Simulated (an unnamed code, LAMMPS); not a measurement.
**Molecular dynamics of a frame of liquid K2Si2O5 from 1350 K, run at 400 K (117 atoms)**

Aim: follow a frame of liquid K2Si2O5 from 1350 K, run at 400 K (117 atoms) for a short time with forces from DFT, then look at structure and electrons in the last frame.

Calculated with the unnamed code; Kohn-Sham DFT, PBE, PAW (set soft_2), plane waves.

Most raw output is cut from this account.

### Step 1. Starting point

The cell holds 117 atoms: 26 K, 65 O and 26 Si. Cell: a = 12.768 Å, b = 12.768 Å, c = 12.768 Å, α = 90.0°, β = 90.0°, γ = 90.0°. 117 atoms (26 K, 65 O, 26 Si) placed at random at 2.18 g/cm³, melted at 4500 K for 20 ps at fixed volume with the Morse and Coulomb pair potential with partial charges (Pedone, Malavasi, Menziani, Cormack and Segre, J. Phys. Chem. B 110, 11780 (2006)). Snapshot at the end of a hold of 20 ps at 1350 K and zero pressure.

What the set-up can't give: The network of bonds at the start is that of the classical potential that made the cell. The cell was made at 1350 K but the dynamics is set to 400 K: the trajectory isn't one at 1350 K. Only the Γ point is sampled, in a cell whose shortest periodic width is 13 Å.

### Step 2. Making the structure

A classical potential makes the cell.

This step: classical MD, Morse and Coulomb pair potential with partial charges (Pedone, Malavasi, Menziani, Cormack and Segre, J. Phys. Chem. B 110, 11780 (2006)) (LAMMPS 22 Jul 2025 - Update 4).

in.lmp reads:

```
# melt-quench of K26O65Si26
units metal
atom_style charge
boundary p p p
region box block 0 12.8576 0 12.8576 0 12.8576
create_box 3 box
mass 1 39.0983   # K
mass 2 15.9990   # O
mass 3 28.0850   # Si
create_atoms 1 random 26 321873 NULL overlap 1.5 maxtry 2000
create_atoms 2 random 65 321880 NULL overlap 1.5 maxtry 2000
create_atoms 3 random 26 321887 NULL overlap 1.5 maxtry 2000
pair_style hybrid/overlay pedone 5.5 coul/long 8.0
pair_coeff * * coul/long
pair_coeff 1 2 pedone 0.011612 2.062605 3.305308 5   # K-O
pair_coeff 2 2 pedone 0.042395 1.379316 3.618701 22   # O-O
pair_coeff 2 3 pedone 0.340554 2.006700 2.100000 1   # Si-O
set type 1 charge 0.6
set type 2 charge -1.2
set type 3 charge 2.4
kspace_style pppm 1.0e-4
neigh_modify delay 0 every 1 check yes
thermo_style custom step time temp pe press density
thermo_modify norm yes
timestep 0.002
thermo 100
min_style cg
minimize 1e-4 1e-4 200 2000
reset_timestep 0
velocity all create 4500 321874 mom yes dist gaussian
fix lim all nve/limit 0.05
fix lan all langevin 4500 4500 0.2 321875 zero yes
thermo 500
run 1000 post no
# [... 14 lines left out ...]
compute msd all msd com yes
thermo 2500
fix md all npt temp 1350 1350 0.2 iso 0 0 2
run 10000 post no
print "== T1350: mean square displacement over the hold $(c_msd[4]:%.2f) A^2"
unfix md
uncompute msd
write_dump all custom T1350.dump id type xs ys zs modify sort id
```

Run with:

```bash
$ lmp -in in.lmp -log none -nocite
```

### Step 3. Single point at the start

The forces at the start show how far the geometry lies from a minimum of this functional.

input.yaml reads:

```yaml
crystal:
  lattice:
    - [12.7679, 0.0, 0.0]
    - [0.0, 12.7679, 0.0]
    - [0.0, 0.0, 12.7679]
  atoms:
    - { symbol: K, position: [0.02889, 0.26555, 0.85142] }
    - { symbol: K, position: [0.44219, 0.33897, 0.0491] }
    - { symbol: K, position: [0.2036, 0.68487, 0.69788] }
    - { symbol: K, position: [0.8661, 0.77785, 0.41803] }
    - { symbol: K, position: [0.32117, 0.64772, 0.23482] }
    - { symbol: K, position: [0.11021, 0.37717, 0.28714] }
    - { symbol: K, position: [0.07041, 0.87192, 0.39794] }
    - { symbol: K, position: [0.38571, 0.58848, 0.90488] }
    - { symbol: K, position: [0.62184, 0.05614, 0.8989] }
    - { symbol: K, position: [0.96039, 0.49498, 0.70032] }
    - { symbol: K, position: [0.31896, 0.17512, 0.29776] }
    - { symbol: K, position: [0.04546, 0.71307, 0.07149] }
    - { symbol: K, position: [0.28068, 0.81184, 0.05134] }
    - { symbol: K, position: [0.7824, 0.57209, 0.62031] }
    - { symbol: K, position: [0.57614, 0.71109, 0.74365] }
    - { symbol: K, position: [0.18315, 0.88141, 0.87972] }
    - { symbol: K, position: [0.65883, 0.62652, 0.43173] }
    - { symbol: K, position: [0.31551, 0.40354, 0.86876] }
    - { symbol: K, position: [0.65421, 0.4771, 0.18586] }
    - { symbol: K, position: [0.63918, 0.79551, 0.54576] }
    - { symbol: K, position: [0.08523, 0.49261, 0.47548] }
    - { symbol: K, position: [0.51682, 0.77949, 0.32319] }
    - { symbol: K, position: [0.69964, 0.87655, 0.82924] }
    - { symbol: K, position: [0.53242, 0.96284, 0.15] }
    - { symbol: K, position: [0.93421, 0.64962, 0.82659] }
    - { symbol: K, position: [0.13733, 0.21702, 0.06451] }
    - { symbol: O, position: [0.88696, 0.48473, 0.16445] }
    - { symbol: O, position: [0.61758, 0.19736, 0.68902] }
    - { symbol: O, position: [0.01988, 0.9529, 0.63799] }
    - { symbol: O, position: [0.89778, 0.37824, 0.5533] }
    - { symbol: O, position: [0.94881, 0.11011, 0.72144] }
    - { symbol: O, position: [0.67361, 0.28738, 0.25123] }
    - { symbol: O, position: [0.12189, 0.15799, 0.62077] }
    - { symbol: O, position: [0.03217, 0.17408, 0.29107] }
    - { symbol: O, position: [0.46823, 0.72671, 0.10224] }
    - { symbol: O, position: [0.25334, 0.31126, 0.55237] }
    - { symbol: O, position: [0.02377, 0.94033, 0.01581] }
    - { symbol: O, position: [0.98003, 0.5252, 0.00262] }
    - { symbol: O, position: [0.47945, 0.57365, 0.37647] }
    - { symbol: O, position: [0.6247, 0.95502, 0.36347] }
    - { symbol: O, position: [0.84875, 0.82932, 0.04458] }
    - { symbol: O, position: [0.57505, 0.85262, 0.00089] }
    - { symbol: O, position: [0.8537, 0.69004, 0.212] }
    - { symbol: O, position: [0.69332, 0.09263, 0.2004] }
    - { symbol: O, position: [0.31572, 0.19834, 0.70461] }
    - { symbol: O, position: [0.77306, 0.53887, 0.01157] }
    - { symbol: O, position: [0.8427, 0.00619, 0.08128] }
    - { symbol: O, position: [0.17758, 0.60438, 0.98607] }
    - { symbol: O, position: [0.02258, 0.60017, 0.29689] }
    - { symbol: O, position: [0.28667, 0.11051, 0.50418] }
    - { symbol: O, position: [0.77057, 0.88331, 0.20017] }
    - { symbol: O, position: [0.71076, 0.55498, 0.81351] }
    - { symbol: O, position: [2.0e-05, 0.08177, 0.47734] }
    - { symbol: O, position: [0.31494, 0.44223, 0.39666] }
    - { symbol: O, position: [0.41437, 0.44155, 0.55782] }
    - { symbol: O, position: [0.80309, 0.17233, 0.8657] }
    - { symbol: O, position: [0.05036, 0.82048, 0.77033] }
    - { symbol: O, position: [0.58735, 0.66789, 0.9376] }
    - { symbol: O, position: [0.4105, 0.43265, 0.23035] }
    - { symbol: O, position: [0.79784, 0.2128, 0.59196] }
    - { symbol: O, position: [0.87138, 0.9871, 0.88947] }
    - { symbol: O, position: [0.70336, 0.22736, 0.04732] }
    - { symbol: O, position: [0.59583, 0.58062, 0.59175] }
    - { symbol: O, position: [0.67462, 0.04629, 0.53685] }
    - { symbol: O, position: [0.71702, 0.31818, 0.45279] }
    - { symbol: O, position: [0.46621, 0.00917, 0.47961] }
    - { symbol: O, position: [0.48899, 0.23918, 0.8237] }
    - { symbol: O, position: [0.53469, 0.17499, 0.14422] }
    - { symbol: O, position: [0.33113, 0.94378, 0.62105] }
    - { symbol: O, position: [0.98426, 0.76029, 0.58304] }
    - { symbol: O, position: [0.85489, 0.35964, 0.97423] }
    - { symbol: O, position: [0.52691, 0.3659, 0.36933] }
    - { symbol: O, position: [0.53424, 0.93175, 0.71028] }
    - { symbol: O, position: [0.24405, 0.52719, 0.58181] }
    - { symbol: O, position: [0.75704, 0.06059, 0.72618] }
    - { symbol: O, position: [0.58242, 0.17134, 0.41181] }
    - { symbol: O, position: [0.84841, 0.84262, 0.68684] }
    - { symbol: O, position: [0.27423, 0.92444, 0.41417] }
    [... 33 atom lines left out ...]
    - { symbol: Si, position: [0.58622, 0.28952, 0.76671] }
    - { symbol: Si, position: [0.29959, 0.44751, 0.53028] }
    - { symbol: Si, position: [0.59721, 0.04431, 0.44667] }
    - { symbol: Si, position: [0.52184, 0.48428, 0.64488] }
    - { symbol: Si, position: [0.10339, 0.51062, 0.968] }
    - { symbol: Si, position: [0.56867, 0.73736, 0.02808] }
kpoints:
  mp_grid: { grid: [1, 1, 1] }
hamiltonian:
  xc: pbe
scf:
  occupations: { method: fermi_dirac, width: 0.116 }
output:
  forces: true
```

Run with:

```bash
$ dft run input.yaml --threads 4 --pin off --max-ram 8192MiB --backend cpu --events-out ev --progress --plain --runs-dir out
```

The job ended after 30 s (4 threads of Arm Neoverse V2, shared host; peak memory 2.8 GiB; 2 min of CPU time).

Numbers from this run:

```yaml
free_energy: -93480.4619 eV
free_energy_per_atom: -798.9783 eV/atom
scf_cycles: 12
r_m_s_force_component: 2.504 eV/Å
longest_force: 12.28 eV/Å
fermi_energy: 5.001 eV
```

The r.m.s. force component of 2.5 eV/Å sets the starting point.

Length of the force by element:

| element | coordination | atoms | mean length of the force (eV/Å) | spread | least | most |
| --- | --- | --- | --- | --- | --- | --- |
| K | all | 26 | 1.29 | 0.736 | 0.0597 | 2.97 |
| O | all | 65 | 3.38 | 2.52 | 0.650 | 11.9 |
| Si | all | 26 | 5.54 | 2.69 | 1.24 | 12.3 |

### Step 4. Dynamics started at 400 K

A Nosé–Hoover thermostat steers the temperature while disturbing the dynamics little. The time step is 1.0 fs.

input.yaml, as its differences from that of step 3:

```diff
@@ -15 +15,8 @@
   forces: true
+md:
+  timestep: 1.0
+  n_steps: 110
+  ensemble: nvt_nose_hoover
+  temperature: 400
+  initial_velocities: maxwell_boltzmann
+  seed: 7465
```

Elapsed: 31 min, on 4 threads; peak memory 3.1 GiB; 2 h of CPU time.

The program notes that it switched symmetry off.

Rows from the run:

| time (fs) | T (K) | potential (meV/atom) | conserved (meV/atom) |
| --- | --- | --- | --- |
| 0.0 | 400 | 0.0 | 0.00 |
| 7.0 | 1080 | -88.0 | -0.70 |
| 15.0 | 1114 | -95.1 | -0.37 |
| 22.0 | 1171 | -107.6 | -0.46 |
| 29.0 | 1148 | -112.1 | -0.48 |
| 37.0 | 1019 | -102.8 | -0.36 |
| 44.0 | 1290 | -144.2 | -0.56 |
| 51.0 | 1226 | -143.0 | -0.41 |
| 59.0 | 1359 | -169.2 | -0.59 |
| 66.0 | 1169 | -153.7 | -0.43 |
| 73.0 | 1275 | -175.9 | -0.55 |
| 81.0 | 1233 | -182.2 | -0.53 |
| 88.0 | 1137 | -179.1 | -0.51 |
| 95.0 | 1165 | -192.2 | -0.58 |
| 103.0 | 1083 | -191.8 | -0.56 |
| 110.0 | 1092 | -201.8 | -0.59 |

Mean square displacement from the first frame to the last: K 0.64 Å², O 0.33 Å², Si 0.21 Å².

Mean square displacement against time lag:

| time lag (fs) | K (Å²) | O (Å²) | Si (Å²) |
| --- | --- | --- | --- |
| 1.0 | 7.6e-5 | 1.7e-4 | 1.0e-4 |
| 3.0 | 6.9e-4 | 0.00157 | 9.2e-4 |
| 5.0 | 0.00193 | 0.00430 | 0.00252 |
| 7.0 | 0.00379 | 0.00827 | 0.00483 |
| 10.0 | 0.00779 | 0.0161 | 0.00935 |
| 12.0 | 0.0112 | 0.0224 | 0.0129 |
| 14.0 | 0.0154 | 0.0291 | 0.0166 |
| 16.0 | 0.0201 | 0.0362 | 0.0204 |
| 19.0 | 0.0284 | 0.0471 | 0.0259 |
| 21.0 | 0.0348 | 0.0545 | 0.0294 |
| 23.0 | 0.0418 | 0.0618 | 0.0326 |
| 25.0 | 0.0494 | 0.0692 | 0.0357 |
| 28.0 | 0.0619 | 0.0802 | 0.0399 |
| 30.0 | 0.0711 | 0.0875 | 0.0426 |
| 32.0 | 0.0808 | 0.0950 | 0.0452 |
| 34.0 | 0.0911 | 0.103 | 0.0478 |
| 37.0 | 0.108 | 0.114 | 0.0519 |
| 39.0 | 0.119 | 0.122 | 0.0547 |
| 41.0 | 0.131 | 0.131 | 0.0577 |
| 43.0 | 0.144 | 0.139 | 0.0607 |
| 46.0 | 0.164 | 0.151 | 0.0654 |
| 48.0 | 0.177 | 0.159 | 0.0685 |
| 50.0 | 0.192 | 0.167 | 0.0717 |
| 52.0 | 0.206 | 0.174 | 0.0748 |
| 55.0 | 0.229 | 0.185 | 0.0794 |

Over the second half of 110 fs the temperature averages 1197 K, falling from about 1271 to 1094 K (means over the first and last quarter of that half). The conserved energy stays within 0.70 meV/atom, peak to peak. From first frame to last K has the largest mean square displacement, 0.64 Å² at the end; the farthest move is 1.22 Å. The mean temperature of 1197 K lies well off the 400 K of the input, so the thermostat hasn't yet brought the run to equilibrium. The count of bonds goes from 231 in the first frame to 248 in the last, by one set of cutoffs: 22 pairs passed out of them and 39 came within. The run spans 0.11 ps, too short for its means to be equilibrium values.

### Step 5. Local order late in the run

The g(r) is a mean over the second half; what follows it is taken at the last frame.

Bonds before and after, by the cutoffs listed below:

| pair | bonds before | bonds after | mean before (Å) | mean after (Å) | spread before (Å) | spread after (Å) |
| --- | --- | --- | --- | --- | --- | --- |
| O-K | 127 | 144 | 2.948 | 2.909 | 0.301 | 0.303 |
| O-Si | 104 | 104 | 1.633 | 1.666 | 0.102 | 0.084 |

Density 2.22 g/cm³, 17.79 Å³ an atom.

Mean of 15 frames. g(r), total and by pair (bins of 0.2 Å):

| r (Å) | total | O-O | O-K | O-Si | K-K | K-Si | Si-Si |
| --- | --- | --- | --- | --- | --- | --- | --- |
| 1.40 | 0.03 | 0.00 | 0.00 | 0.12 | 0.00 | 0.00 | 0.00 |
| 1.60 | 3.48 | 0.00 | 0.00 | 14.16 | 0.00 | 0.00 | 0.00 |
| 1.80 | 1.02 | 0.00 | 0.00 | 4.14 | 0.00 | 0.00 | 0.00 |
| 2.00 | 0.05 | 0.00 | 0.00 | 0.19 | 0.00 | 0.00 | 0.00 |
| 2.20 | 0.04 | 0.01 | 0.14 | 0.00 | 0.00 | 0.00 | 0.00 |
| 2.40 | 0.45 | 0.61 | 1.05 | 0.00 | 0.00 | 0.00 | 0.00 |
| 2.60 | 1.75 | 3.98 | 2.11 | 0.00 | 0.00 | 0.00 | 0.00 |
| 2.80 | 1.58 | 3.44 | 1.77 | 0.00 | 0.67 | 0.26 | 0.38 |
| 3.00 | 0.82 | 0.62 | 1.44 | 0.11 | 0.73 | 0.57 | 3.08 |
| 3.20 | 0.88 | 0.28 | 1.02 | 0.38 | 1.71 | 1.38 | 4.52 |
| 3.40 | 0.83 | 0.36 | 0.89 | 0.62 | 1.57 | 1.93 | 1.57 |
| 3.60 | 0.89 | 0.60 | 0.81 | 0.91 | 1.78 | 1.91 | 0.04 |
| 3.80 | 1.06 | 0.81 | 0.75 | 1.55 | 1.20 | 1.89 | 0.06 |
| 4.00 | 1.15 | 0.80 | 0.98 | 1.87 | 0.98 | 1.31 | 0.33 |
| 4.20 | 1.22 | 0.92 | 0.75 | 2.13 | 1.17 | 1.27 | 0.80 |
| 4.40 | 0.99 | 0.83 | 0.85 | 1.31 | 1.07 | 0.95 | 1.00 |
| 4.60 | 0.90 | 1.09 | 0.90 | 0.72 | 1.11 | 0.80 | 0.65 |
| 4.80 | 1.04 | 1.31 | 1.18 | 0.62 | 0.68 | 0.84 | 1.46 |
| 5.00 | 1.11 | 1.42 | 1.31 | 0.72 | 0.82 | 0.71 | 1.20 |
| 5.20 | 1.12 | 1.44 | 1.12 | 0.89 | 1.02 | 0.62 | 1.18 |
| 5.40 | 1.01 | 1.10 | 1.05 | 0.99 | 0.83 | 0.74 | 1.07 |
| 5.60 | 0.89 | 0.72 | 1.06 | 0.89 | 1.14 | 0.72 | 1.10 |
| 5.80 | 0.88 | 0.75 | 0.82 | 1.02 | 1.13 | 0.73 | 1.43 |
| 6.00 | 0.98 | 0.94 | 0.84 | 1.06 | 1.14 | 1.07 | 1.18 |
| 6.20 | 1.01 | 0.88 | 0.99 | 1.19 | 1.03 | 1.05 | 0.97 |

Bonds by pair of elements; cutoffs follow the first minimum of g(r), held within bounds set by covalent radii, and pairs that aren't listed don't count as bonded:

| pair A-B | cutoff (Å) | bonds | mean length (Å) | spread (Å) | shortest (Å) | B about A | A about B |
| --- | --- | --- | --- | --- | --- | --- | --- |
| O-K | 3.48 | 144 | 2.91 | 0.303 | 2.28 | 2.21 | 5.54 |
| O-Si | 2.16 | 104 | 1.67 | 0.084 | 1.51 | 1.6 | 4 |

How many atoms have how many bonded neighbours:

| element | mean | 2 | 3 | 4 | 5 | 6 | 7 | 8 |
| --- | --- | --- | --- | --- | --- | --- | --- | --- |
| K | 5.54 | 2 | 0 | 3 | 7 | 8 | 3 | 3 |
| O | 3.81 | 5 | 19 | 26 | 13 | 2 | 0 | 0 |
| Si | 4 | 0 | 0 | 26 | 0 | 0 | 0 | 0 |

Bond angles, per cent of each kind in bins of 5°:

| angle (°) | O-K-O | K-O-Si | O-Si-O | K-O-K | Si-O-Si |
| --- | --- | --- | --- | --- | --- |
| 40–45 | 0.3 | 0.0 | 0.0 | 0.0 | 0.0 |
| 45–50 | 4.2 | 0.0 | 0.0 | 0.0 | 0.0 |
| 50–55 | 9.2 | 0.0 | 0.0 | 1.4 | 0.0 |
| 55–60 | 4.8 | 0.0 | 0.0 | 3.6 | 0.0 |
| 60–65 | 2.0 | 1.5 | 0.0 | 2.9 | 0.0 |
| 65–70 | 2.2 | 1.0 | 0.0 | 8.6 | 0.0 |
| 70–75 | 3.6 | 1.5 | 0.0 | 5.8 | 0.0 |
| 75–80 | 3.9 | 6.0 | 0.0 | 9.3 | 0.0 |
| 80–85 | 3.9 | 6.5 | 0.0 | 8.6 | 0.0 |
| 85–90 | 5.0 | 9.5 | 1.9 | 9.3 | 0.0 |
| 90–95 | 7.8 | 9.5 | 2.6 | 5.0 | 0.0 |
| 95–100 | 5.3 | 10.5 | 3.9 | 2.9 | 0.0 |
| 100–105 | 5.6 | 10.5 | 19.2 | 2.9 | 0.0 |
| 105–110 | 6.7 | 12.0 | 27.6 | 3.6 | 0.0 |
| 110–115 | 6.7 | 6.5 | 23.1 | 4.3 | 2.6 |
| 115–120 | 2.5 | 4.0 | 12.8 | 4.3 | 0.0 |
| 120–125 | 3.1 | 3.5 | 7.0 | 4.3 | 12.8 |
| 125–130 | 4.5 | 4.5 | 1.3 | 4.3 | 12.8 |
| 130–135 | 2.5 | 2.0 | 0.6 | 2.9 | 10.3 |
| 135–140 | 2.5 | 2.5 | 0.0 | 2.2 | 10.3 |
| 140–145 | 4.5 | 3.0 | 0.0 | 3.6 | 17.9 |
| 145–150 | 2.8 | 0.0 | 0.0 | 1.4 | 2.6 |
| 150–155 | 2.0 | 1.0 | 0.0 | 2.2 | 7.7 |
| 155–160 | 2.0 | 1.5 | 0.0 | 0.0 | 10.3 |
| 160–165 | 1.1 | 1.5 | 0.0 | 2.2 | 2.6 |
| 165–170 | 0.8 | 0.5 | 0.0 | 1.4 | 7.7 |
| 170–175 | 0.3 | 1.0 | 0.0 | 2.9 | 2.6 |

Bond angles (no mean is given where the spread exceeds 20°):

| angle | count | mean (°) | spread (°) |
| --- | --- | --- | --- |
| O-K-O | 357 | - | - |
| K-O-Si | 200 | - | - |
| O-Si-O | 156 | 109 | 7.6 |
| K-O-K | 139 | - | - |
| Si-O-Si | 39 | 142 | 15.1 |

Oxygen atoms by the number of network formers (Si, P, Ge, B, Al, As, Ga) bound to them:

| network formers bound to O | O atoms | per cent |
| --- | --- | --- |
| 0 | 0 | 0 |
| 1 | 26 | 40 |
| 2 | 39 | 60 |

Network units: each former by its oxygen neighbours and how many of them bridge to another former:

| former | O neighbours | bridging O | atoms |
| --- | --- | --- | --- |
| Si | 4 | 1 | 2 |
| Si | 4 | 2 | 6 |
| Si | 4 | 3 | 8 |
| Si | 4 | 4 | 10 |

Bond length by coordination (bonds to H left out):

| element | coordination | atoms | mean bond length (Å) |
| --- | --- | --- | --- |
| K | 2 | 2 | 2.53 |
| K | 4 | 3 | 2.84 |
| K | 5 | 7 | 2.82 |
| K | 6 | 8 | 2.96 |
| K | 7 | 3 | 2.93 |
| K | 8 | 3 | 3.02 |
| O | 2 | 5 | 1.65 |
| O | 3 | 19 | 2.13 |
| O | 4 | 26 | 2.45 |
| O | 5 | 13 | 2.57 |
| O | 6 | 2 | 2.70 |

Rings of the network by King's shortest-path rule, up to 12 atoms, one path for each pair of neighbours; H, halogens, alkali and alkaline-earth atoms are left out, and the last column divides by all other atoms, bonded or not:

| ring size (atoms) | rings | per network atom |
| --- | --- | --- |
| 6 | 1 | 0.011 |
| 8 | 3 | 0.033 |
| 10 | 5 | 0.055 |
| 12 | 4 | 0.044 |

For some of the pairs, g(r) has its first main peak near 2.7 Å (O-O), 2.7 Å (O-K), 1.6 Å (O-Si) and 3.1 Å (Si-Si). With the cutoffs above, 31 % of K atoms have 6, 40 % of O atoms have 4 and all Si atoms have 4 bonded neighbours. 60 % of the oxygens bridge two formers (Si) and 40 % are non-bridging. The commonest Si unit has 4 oxygens, 4 of them shared with other formers (10 of 26 atoms). Rings of 10 atoms are the most common (38 % of those counted); sizes run from 6 to 12, where the search stops.

(Continued in part 2 of 2.)

[Logs are printed without paths, hosts, clocks, repeated set-up lines and the standing remarks that a program may print on its own settings, such as how far it seeks lower states.]

[Hosts, paths, dates, database ids (printed as entryN), source tags and the programs' standing remarks are cut or masked in the printed files.]
